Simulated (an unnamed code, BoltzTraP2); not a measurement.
**Strain and the band edges of TlNO2**

What does a small strain do to the gap and valleys of TlNO2? The cell was relaxed beforehand at this level; its volume lies 9.9 % under that of the starting entry.

Main program and level: unnamed code; DFT PBEsol, scalar-relativistic, plane waves, PAW.

## 1. The starting structure

It takes space group P1 (No. 1, triclinic). Conventional cell: a = 3.430 Å, b = 4.489 Å, c = 4.493 Å, α = 101.00°, β = 90.70°, γ = 91.96°. Nearest to Tl lie 4 O at 2.81 to 2.84 Å. Nearest to N lie 2 O at 1.26 Å. O has 1 N at 1.26 Å nearest. Nearest to O lie 1 N at 1.26 Å. Farther neighbours and most contacts between anions are not listed.

## 2. Tighter thresholds

The runs that follow take small differences, which need a base closer to rest than an ordinary relaxation gives.

input.yaml

```yaml
crystal:
  lattice:
    - [3.4259772225, 0.0022742578, -0.1579812432]
    - [0.1517056224, 4.4867706946, 0.0265541554]
    - [0.1480198703, 0.8269846048, 4.4139423851]
  atoms:
    - { symbol: Tl, position: [0.9134556712, 0.9459525569, 0.0518935744] }
    - { symbol: "N", position: [0.533120906, 0.4384470525, 0.5618820575] }
    - { symbol: O, position: [0.5229796468, 0.4057284555, 0.2904645384] }
    - { symbol: O, position: [0.530445776, 0.7098709351, 0.5957588298] }
kpoints:
  mp_grid: { grid: [8, 6, 6] }
hamiltonian:
  xc: pbesol
scf:
  occupations: { method: fixed }
output:
  forces: true
  stress: true
  eigenvalues: true
relax:
  adjacent_minimum: "off"
  f_tol: 0.001
  max_steps: 60
  cell: { stress_tol: 0.01 }
```

Started as:

```bash
> dft run input.yaml --threads 2 --pin off --max-ram 5120MiB --backend cpu --events-out ev --progress --plain --runs-dir out
```

Numbers of over 12 decimals in the logs are rounded to 6 here.

Output:

```text
Engine: dft, x86_64-unknown-linux-gnu
Pseudopotentials: kind: paw
Pseudopotential: Tl, paw, valence charge 13, recommended cutoff 420 eV (normal), Tl.paw
Pseudopotential: N, paw, valence charge 5, recommended cutoff 420 eV (normal), N.paw
Pseudopotential: O, paw, valence charge 6, recommended cutoff 420 eV (normal), O.paw
Functional definition: PBEsol
  exchange = pbesol_x
[...]
cell:  # Å, volume = 67.9105 Å³
    - [3.425661, -0.00798111, -0.174739]
    - [0.138154, 4.490399, 0.027109]
    - [0.123962, 0.828562, 4.414431]
  atoms:
    - { symbol: Tl, position: [0.912586, 0.946328, 0.053131] }
    - { symbol: N, position: [0.533609, 0.438468, 0.561623] }
    - { symbol: O, position: [0.526234, 0.405349, 0.290216] }
    - { symbol: O, position: [0.527572, 0.709854, 0.595029] }
[key lines of the parts left out:]
SCF converged after 7 iterations
Free energy (F): -12792.513753 eV
Fermi energy:    4.935403 eV
P = ⅓ Tr σ = 0.0007 GPa (0.007 kbar)
```

Elapsed: 60 s, on 2 threads of AMD EPYC 9R45, shared host; peak memory 0.58 GiB; 2 min of CPU time.

Step by step (22 of 23):

```tsv
step	energy less that of the first step (eV)	largest force component (eV/Å)	pressure (GPa)	volume (Å³)
1	0.0000	0.0039	0.01	67.86
2	-0.0001	0.0055	0.00	67.85
3	-0.0001	0.0170	0.01	67.85
4	-0.0001	0.0020	0.00	67.85
5	0.0000	0.0026	-0.01	67.89
6	-0.0001	0.0127	0.02	67.87
7	-0.0001	0.0034	0.01	67.87
8	-0.0001	0.0015	0.00	67.88
9	-0.0001	0.0009	0.00	67.88
10*	0.0000	0.0012	0.00	67.88
11	0.0001	0.0203	0.02	67.81
13	0.0001	0.0038	0.00	67.88
14	0.0002	0.0037	-0.01	67.90
15	0.0001	0.0043	0.00	67.88
16	0.0001	0.0013	0.00	67.88
17	0.0001	0.0003	0.00	67.89
18*	-0.0001	0.0004	0.00	67.89
19	0.0000	0.0023	0.00	67.91
20	0.0001	0.0047	0.00	67.92
21	0.0001	0.0016	0.00	67.91
22	0.0001	0.0006	0.00	67.91
23*	0.0000	0.0007	0.00	67.91
```

Relaxation steps marked * repeat the geometry before them on a plane-wave basis chosen anew for their cell, so energy and pressure can jump there. Other such steps can lie between the rows shown. Relaxation steps 3, 11, 20 were tried and not accepted.

```tsv
cell as run	before	after	change
a (Å)	3.430	3.430	+0.0 %
b (Å)	4.489	4.493	+0.1 %
c (Å)	4.493	4.493	+0.0 %
α (°)	79.00	78.98	-0.0 %
β (°)	90.70	91.31	+0.7 %
γ (°)	88.04	88.39	+0.4 %
volume (Å³/atom)	16.96	16.98	+0.1 %
```

The atoms that moved most (Å, as changes of fractional coordinates times the final cell):

```tsv
atom	dx	dy	dz	length
O3	0.011	-0.002	-0.002	0.011
O4	-0.010	-0.001	-0.003	0.010
Tl1	-0.003	0.003	0.006	0.007
```

This step gave:

```
free energy                         : -12792.5138 eV
pressure                            : 7.19e-4 GPa
energy per atom                     : -3198.1284 eV
volume per atom                     : 16.98 Å³
VBM k                               : 0, -0.5, -0.5
CBM k                               : -0.5, -0.5, -0.5
gap on the ground-state mesh        : 1.001 eV
direct gap on the ground-state mesh : 1.830 eV
```

The cell grew by 0.1 % in volume. First to last step the energy falls by 0.000 eV, across changes of basis; the largest move, 0.011 Å, is that of O3.

## 3. Effective masses

The curvature is taken from levels at small steps around each extremum, in 13 directions and at two step lengths.

input.yaml

```yaml
crystal:
  lattice:
    - [3.4256613677, -0.0079811074, -0.1747392178]
    - [0.138154157, 4.4903985032, 0.0271087882]
    - [0.1239616515, 0.828562391, 4.4144310182]
  atoms:
    - { symbol: Tl, position: [0.9125863801, 0.9463284073, 0.0531305454] }
    - { symbol: "N", position: [0.5336092233, 0.4384675745, 0.5616232614] }
    - { symbol: O, position: [0.5262344409, 0.4053490446, 0.2902161528] }
    - { symbol: O, position: [0.5275719557, 0.7098539735, 0.5950290404] }
kpoints:
  mp_grid: { grid: [8, 6, 6] }
hamiltonian:
  xc: pbesol
scf:
  occupations: { method: gaussian, width: 0.01 }
  n_extra_bands: 10
output:
  eigenvalues: true
  eigenstates:
    kpoints:
      - [-0.5, -0.5, -0.5]
      - [-0.495638312, -0.499824097, -0.499842167]
      - [-0.500010162, -0.494282647, -0.498945042]
      - [-0.500222485, -0.499965484, -0.494379372]
      - [-0.496923007, -0.495832839, -0.499142427]
      - [-0.496908636, -0.503918397, -0.500634364]
      - [-0.497073142, -0.499851211, -0.495914011]
      - [-0.496758501, -0.499900024, -0.50386278]
      [... 98 more points cut here ...]
checkpoint:
  read: start.run
  write: ck
  compress: false
  write_wavefunctions: false
  write_every: 100000
```

Output:

```text
Warning: checkpoint.read: basis.xc_grid differs: saved 2, current 1 (points along each axis for each point of the dense box; where the key is left out runs that use forces, runs that use the stress, dielectric runs by a finite field, finite-displacement phonons, runs of phonons.displacement_patterns under a GGA or a meta-GGA, phonons by method: dfpt, dielectric runs by the response, runs on support functions, runs on [...]
[...]
--- Band table (eV; the first three rows and the last of 148) ---
  k-point 0: bands = [... 11 lower, 0.2249, 2.4079, 2.4777, 4.7228, 7.4022, 9.7153, 10.8520, 12.2211, ... 6 higher]
  k-point 1: bands = [... 11 lower, 0.2071, 2.4190, 2.7211, 4.4332, 7.3968, 9.4577, 10.5042, 12.7031, ... 6 higher]
  k-point 2: bands = [... 11 lower, 0.2956, 2.3851, 3.2263, 3.8604, 7.3838, 8.6756, 10.5339, 13.0144, ... 6 higher]
  k-point 147: bands = [... 11 lower, 1.3160, 1.8851, 3.2509, 3.6433, 5.9361, 7.8612, 9.9282, 10.5874, ... 6 higher]
[key lines of the parts left out:]
SCF converged after 2 iterations
Free energy (F): -12792.513824 eV
Fermi energy:    5.435748 eV
```

Elapsed: 3.8 s, on 2 threads; peak memory 0.56 GiB.

Numbers from this step:

| Property | Result |
| --- | --- |
| energy per atom | -3198.1285 eV |
| gap | 1.001 eV |
| least direct gap at the extrema | 2.293 eV |

Principal masses from central differences at 0.008 and 0.03 1/Å; none where several bands meet, where no mass tensor could be fitted or where the gap at the point is too small for a parabola. Band extrema:

```tsv
band	point	k1	k2	k3	valleys in the zone	degeneracy	E - E_VBM (eV)	direct gap there (eV)	m1 (m_e)	m2 (m_e)	m3 (m_e)	DOS mass of one valley (m_e)	conductivity mass (m_e)	non-parabolicity (1/eV)
conduction	R_2	-0.5	-0.5	-0.5	1	1	1.001	2.293	0.417	1.19	5.11	1.37	0.875	-
valence	T_2	0	-0.5	-0.5	1	1	0	2.416	-	-	-	-	-	-
```

The refined gap is 1.001 eV, within a few meV of the value on the ground-state mesh. Spin–orbit coupling is left out, and with these heavy atoms it can move the edges and change the masses.

## 4. Strained cell: uniform, +0.5 %

Uniform scaling of the cell gives the volume potentials and the stiffness against it.

The cell differs from the one that the last finished run ended in (a 3.430 → 3.447 Å, b 4.493 → 4.515 Å, c 4.493 → 4.516 Å).

input.yaml

```yaml
crystal:
  lattice:
    - [3.4427896745, -0.0080210129, -0.1756129138]
    - [0.1388449278, 4.5128504957, 0.0272443322]
    - [0.1245814598, 0.8327052029, 4.4365031733]
  atoms:
    - { symbol: Tl, position: [0.9125863801, 0.9463284073, 0.0531305454] }
    - { symbol: "N", position: [0.5336092233, 0.4384675745, 0.5616232614] }
    - { symbol: O, position: [0.5262344409, 0.4053490446, 0.2902161528] }
    - { symbol: O, position: [0.5275719557, 0.7098539735, 0.5950290404] }
kpoints:
  mp_grid: { grid: [6, 6, 6] }
hamiltonian:
  xc: pbesol
scf:
  occupations: { method: gaussian, width: 0.01 }
  n_extra_bands: 7
output:
  forces: true
  stress: true
  eigenvalues: true
  eigenstates: { kpoints: [[0.5, 0.5, 0.5], [0.0, 0.5, 0.5]] }
  write_potential: true
  volumetric_format: npy
relax:
  adjacent_minimum: "off"
  f_tol: 0.002
  max_steps: 30
```

Output:

```text
[...]
--- Relaxed structure (11 steps of the walk, 8 accepted, 0 SCFs on fresh bases) ---
  F+E_penalty+E_count = -12792.51332892 eV   max|allowed force component| = 8.743e-4 eV/Å
  atoms:
    - { symbol: Tl, position: [0.904891, 0.945535, 0.053876] }
    - { symbol: N, position: [0.536109, 0.439173, 0.560944] }
    - { symbol: O, position: [0.528920, 0.406108, 0.290931] }
    - { symbol: O, position: [0.530082, 0.709183, 0.594248] }
[key lines of the parts left out:]
SCF converged after 6 iterations
Free energy (F): -12792.513329 eV
Fermi energy:    5.303187 eV
P = ⅓ Tr σ = -0.2127 GPa (-2.127 kbar)
```

It took 24 s on 2 threads; peak memory 0.54 GiB.

The steps of the relaxation:

```tsv
step	energy less that of the first step (eV)	largest force component (eV/Å)
1	0.0000	0.3552
2	-0.0022	0.1383
3	-0.0014	0.0633
4	-0.0025	0.0693
5	-0.0027	0.0145
6	-0.0027	0.0105
7	-0.0027	0.0349
8	-0.0027	0.0016
9	-0.0027	0.0016
10	-0.0027	0.0034
11	-0.0027	0.0009
```

Relaxation steps 3, 7, 10 were tried and not accepted.

The atoms that moved most (Å):

```tsv
atom	dx	dy	dz	length
Tl1	-0.027	-0.003	0.005	0.027
O3	0.009	0.004	0.003	0.011
O4	0.008	-0.004	-0.004	0.010
N2	0.009	0.003	-0.003	0.010
```

The relaxed structure:

```xyz
4
Lattice="3.4428 -0.0080 -0.1756 0.1388 4.5129 0.0272 0.1246 0.8327 4.4365" Properties=species:S:1:pos:R:3 pbc="T T T"
Tl    3.2533    4.3047    0.1059
N     1.9766    2.4447    2.4064
O     1.9136    2.0707    1.2089
O     1.9975    3.6910    2.5626
```

A gap read on the k-mesh alone can miss the band edges.

From the run's Fermi level; bands 1 to 15 are filled. Levels at the listed points:

```tsv
k1	k2	k3	band 13 (eV)	band 14 (eV)	band 15 (eV)	band 16 (eV)	band 17 (eV)	band 18 (eV)
0.5	0.5	0.5	-3.62	-2.207	-1.75	0.532	2.356	4.448
0	0.5	0.5	-3.154	-2.394	-0.532	1.899	2.807	3.302
```

The pressure is -0.21 GPa.

## 5. Strained cell: uniform, -0.5 %

The same strain reversed: the difference of the two runs gives the linear term.

The cell differs from the one that the last finished run ended in (a 3.447 → 3.413 Å, b 4.515 → 4.470 Å, c 4.516 → 4.471 Å).

input.yaml: that of step 4 with these lines changed.

```diff
@@ -2,5 +2,5 @@
   lattice:
-    - [3.4427896745, -0.0080210129, -0.1756129138]
-    - [0.1388449278, 4.5128504957, 0.0272443322]
-    - [0.1245814598, 0.8327052029, 4.4365031733]
+    - [3.4085330608, -0.0079412019, -0.1738655217]
+    - [0.1374633862, 4.4679465107, 0.0269732443]
+    - [0.1233418433, 0.824419579, 4.3923588631]
   atoms:
```

Output:

```text
[...]
Crystal: 4 atoms, lattice volume = 66.897 Å³
Basis set: ecut = 420 eV, 1319 PW (Γ), exchange–correlation on 48×60×60 points (8 copies of the dense FFT grid, shifted against one another)
Bands: 22, of which v1, the nominal top of the filled ones, is band 15 counted from 1 (14 counted from 0)
Symmetry: 1 space group operations
[...]
--- Relaxed structure (7 steps of the walk, 6 accepted, 0 SCFs on fresh bases) ---
  F+E_penalty+E_count = -12792.51318606 eV   max|allowed force component| = 5.776e-4 eV/Å
  atoms:
    - { symbol: Tl, position: [0.920883, 0.947166, 0.052369] }
    - { symbol: N, position: [0.530677, 0.437755, 0.562309] }
    - { symbol: O, position: [0.523439, 0.404546, 0.289514] }
    - { symbol: O, position: [0.525003, 0.710533, 0.595808] }
[key lines of the parts left out:]
SCF converged after 2 iterations
Free energy (F): -12792.513186 eV
Fermi energy:    5.571568 eV
P = ⅓ Tr σ = 0.2372 GPa (2.372 kbar)
```

Elapsed: 15 s, on 2 threads; peak memory 0.54 GiB.

The steps of the relaxation:

```tsv
step	energy less that of the first step (eV)	largest force component (eV/Å)
1	0.0000	0.3705
2	-0.0022	0.1319
3	-0.0011	0.1222
4	-0.0027	0.0404
5	-0.0028	0.0093
6	-0.0028	0.0006
7	-0.0028	0.0006
```

Relaxation step 3 was tried and not accepted.

The atoms that moved most (Å):

```tsv
atom	dx	dy	dz	length
Tl1	0.028	0.003	-0.005	0.029
N2	-0.010	-0.003	0.004	0.011
O3	-0.010	-0.004	-0.003	0.011
O4	-0.009	0.004	0.004	0.010
```

The relaxed structure:

```
Tl N O
1.0
     3.40853   -0.00794   -0.17387
     0.13746    4.46795    0.02697
     0.12334    0.82442    4.39236
Tl N O
1 1 2
Direct
  0.92088 0.94717 0.05237
  0.53068 0.43775 0.56231
  0.52344 0.40455 0.28951
  0.52500 0.71053 0.59581
```

From the run's Fermi level; bands 1 to 15 are filled. Levels at the listed points:

```tsv
k1	k2	k3	band 13 (eV)	band 14 (eV)	band 15 (eV)	band 16 (eV)	band 17 (eV)	band 18 (eV)
0.5	0.5	0.5	-3.478	-2.162	-1.839	0.4684	2.495	4.537
0	0.5	0.5	-3.125	-2.365	-0.4684	1.932	2.871	3.374
```

The pressure is 0.24 GPa.

First to last step the energy falls by 0.003 eV; the largest move, 0.029 Å, is that of Tl1.

## 6. Strained cell: along x, +0.5 %

A stretch along x gives the potentials and stresses for that axis.

The cell differs from the one that the last finished run ended in (a 3.413 → 3.447 Å, b 4.470 → 4.493 Å, c 4.471 → 4.493 Å).

input.yaml: that of step 5 with these lines changed.

```diff
@@ -2,5 +2,5 @@
   lattice:
-    - [3.4085330608, -0.0079412019, -0.1738655217]
-    - [0.1374633862, 4.4679465107, 0.0269732443]
-    - [0.1233418433, 0.824419579, 4.3923588631]
+    - [3.4427896745, -0.0079811074, -0.1747392178]
+    - [0.1388449278, 4.4903985032, 0.0271087882]
+    - [0.1245814598, 0.828562391, 4.4144310182]
   atoms:
```

Output:

```text
[...]
Crystal: 4 atoms, lattice volume = 68.250 Å³
Basis set: ecut = 420 eV, 1345 PW (Γ), exchange–correlation on 48×64×64 points (8 copies of the dense FFT grid, shifted against one another)
Bands: 22, of which v1, the nominal top of the filled ones, is band 15 counted from 1 (14 counted from 0)
Symmetry: 1 space group operations
[...]
--- Relaxed structure (5 steps of the walk, 5 accepted, 0 SCFs on fresh bases) ---
  F+E_penalty+E_count = -12792.51383328 eV   max|allowed force component| = 1.680e-3 eV/Å
  atoms:
    - { symbol: Tl, position: [0.910138, 0.946165, 0.053202] }
    - { symbol: N, position: [0.534385, 0.438534, 0.561595] }
    - { symbol: O, position: [0.527052, 0.405379, 0.290203] }
    - { symbol: O, position: [0.528426, 0.709920, 0.594999] }
[key lines of the parts left out:]
SCF converged after 4 iterations
Free energy (F): -12792.513833 eV
Fermi energy:    5.393752 eV
P = ⅓ Tr σ = -0.0540 GPa (-0.540 kbar)
```

It took 11 s on 2 threads; peak memory 0.55 GiB.

The steps of the relaxation:

```tsv
step	energy less that of the first step (eV)	largest force component (eV/Å)
1	0.0000	0.0062
2	0.0000	0.0046
3	0.0000	0.0045
4	0.0000	0.0022
5	0.0000	0.0017
```

Final coordinates:

```xyz
4
Lattice="3.4428 -0.0080 -0.1747 0.1388 4.4904 0.0271 0.1246 0.8286 4.4144" Properties=species:S:1:pos:R:3 pbc="T T T"
Tl    3.2714    4.2855    0.1015
N     1.9706    2.4302    2.3976
O     1.9070    2.0566    1.2000
O     1.9920    3.6766    2.5535
```

From the run's Fermi level; bands 1 to 15 are filled. Levels at the listed points:

```tsv
k1	k2	k3	band 13 (eV)	band 14 (eV)	band 15 (eV)	band 16 (eV)	band 17 (eV)	band 18 (eV)
0.5	0.5	0.5	-3.588	-2.192	-1.78	0.5066	2.43	4.461
0	0.5	0.5	-3.157	-2.381	-0.5066	1.897	2.829	3.33
```

From the first step to the last the energy fell by 0.000 eV, and the largest move was 0.008 Å (Tl1).

## 7. Strained cell: along x, -0.5 %

The same strain reversed: the difference of the two runs gives the linear term.

The cell differs from the one that the last finished run ended in (a 3.447 → 3.413 Å).

input.yaml: that of step 6 with these lines changed.

```diff
@@ -2,5 +2,5 @@
   lattice:
-    - [3.4427896745, -0.0079811074, -0.1747392178]
-    - [0.1388449278, 4.4903985032, 0.0271087882]
-    - [0.1245814598, 0.828562391, 4.4144310182]
+    - [3.4085330608, -0.0079811074, -0.1747392178]
+    - [0.1374633862, 4.4903985032, 0.0271087882]
+    - [0.1233418433, 0.828562391, 4.4144310182]
   atoms:
```

Output:

```text
[...]
Crystal: 4 atoms, lattice volume = 67.571 Å³
Basis set: ecut = 420 eV, 1335 PW (Γ), exchange–correlation on 48×64×64 points (8 copies of the dense FFT grid, shifted against one another)
Bands: 22, of which v1, the nominal top of the filled ones, is band 15 counted from 1 (14 counted from 0)
Symmetry: 1 space group operations
[...]
--- Relaxed structure (4 steps of the walk, 3 accepted, 0 SCFs on fresh bases) ---
  F+E_penalty+E_count = -12792.51373436 eV   max|allowed force component| = 1.974e-3 eV/Å
  atoms:
    - { symbol: Tl, position: [0.914920, 0.946556, 0.052968] }
    - { symbol: N, position: [0.532750, 0.438398, 0.561692] }
    - { symbol: O, position: [0.525514, 0.405246, 0.290298] }
    - { symbol: O, position: [0.526818, 0.709799, 0.595042] }
[key lines of the parts left out:]
SCF converged after 7 iterations
Free energy (F): -12792.513734 eV
Fermi energy:    5.478188 eV
P = ⅓ Tr σ = 0.0618 GPa (0.618 kbar)
```

Wall time 9.5 s (2 threads); peak memory 0.54 GiB.

The steps of the relaxation:

```tsv
step	energy less that of the first step (eV)	largest force component (eV/Å)
1	0.0000	0.0060
2	0.0000	0.0102
3	0.0000	0.0038
4	0.0000	0.0020
```

Relaxation step 2 was tried and not accepted.

Final coordinates:

```xyz
4
Lattice="3.4085 -0.0080 -0.1747 0.1375 4.4904 0.0271 0.1233 0.8286 4.4144" Properties=species:S:1:pos:R:3 pbc="T T T"
Tl    3.2552    4.2870    0.0996
N     1.9454    2.4297    2.3983
O     1.8827    2.0560    1.2007
O     1.9666    3.6761    2.5540
```

From the run's Fermi level; bands 1 to 15 are filled. Levels at the listed points:

```tsv
k1	k2	k3	band 13 (eV)	band 14 (eV)	band 15 (eV)	band 16 (eV)	band 17 (eV)	band 18 (eV)
0.5	0.5	0.5	-3.513	-2.179	-1.804	0.4946	2.42	4.525
0	0.5	0.5	-3.123	-2.378	-0.4946	1.934	2.849	3.345
```

First to last step the energy falls by 0.000 eV; the largest move, 0.008 Å, is that of Tl1.

## 8. Strained cell: along y, +0.5 %

A stretch along y gives the potentials and stresses for that axis.

The cell differs from the one that the last finished run ended in (a 3.413 → 3.430 Å, b 4.493 → 4.515 Å).

input.yaml: that of step 7 with these lines changed.

```diff
@@ -2,5 +2,5 @@
   lattice:
-    - [3.4085330608, -0.0079811074, -0.1747392178]
-    - [0.1374633862, 4.4903985032, 0.0271087882]
-    - [0.1233418433, 0.828562391, 4.4144310182]
+    - [3.4256613677, -0.0080210129, -0.1747392178]
+    - [0.138154157, 4.5128504957, 0.0271087882]
+    - [0.1239616515, 0.8327052029, 4.4144310182]
   atoms:
```

Output:

```text
[...]
Crystal: 4 atoms, lattice volume = 68.250 Å³
Basis set: ecut = 420 eV, 1349 PW (Γ), exchange–correlation on 48×64×64 points (8 copies of the dense FFT grid, shifted against one another)
Bands: 22, of which v1, the nominal top of the filled ones, is band 15 counted from 1 (14 counted from 0)
Symmetry: 1 space group operations
[...]
--- Relaxed structure (10 steps of the walk, 9 accepted, 0 SCFs on fresh bases) ---
  F+E_penalty+E_count = -12792.51375199 eV   max|allowed force component| = 9.839e-5 eV/Å
  atoms:
    - { symbol: Tl, position: [0.909724, 0.945972, 0.053241] }
    - { symbol: N, position: [0.534505, 0.439104, 0.561720] }
    - { symbol: O, position: [0.528829, 0.405509, 0.290668] }
    - { symbol: O, position: [0.526944, 0.709414, 0.594370] }
[key lines of the parts left out:]
SCF converged after 5 iterations
Free energy (F): -12792.513752 eV
Fermi energy:    5.391094 eV
P = ⅓ Tr σ = -0.0810 GPa (-0.810 kbar)
```

It took 20 s on 2 threads; peak memory 0.55 GiB.

From the run's Fermi level; bands 1 to 15 are filled. Levels at the listed points:

```tsv
k1	k2	k3	band 13 (eV)	band 14 (eV)	band 15 (eV)	band 16 (eV)	band 17 (eV)	band 18 (eV)
0.5	0.5	0.5	-3.569	-2.195	-1.777	0.5131	2.387	4.483
0	0.5	0.5	-3.14	-2.387	-0.5131	1.915	2.824	3.326
```

The relaxation ends 0.2 meV an atom lower, with a largest force component of 9.8e-5 eV/Å.

[end of part 1 of 2]

[Launcher and loader lines and one remark on files are left out of these logs.]

[Logs are printed without paths, hosts, clocks, repeated set-up lines and the standing remarks that a program may print on its own settings, such as how far it seeks lower states.]

[Hosts, paths, dates, database ids (printed as entryN), source tags and the programs' standing remarks are cut or masked in the printed files.]
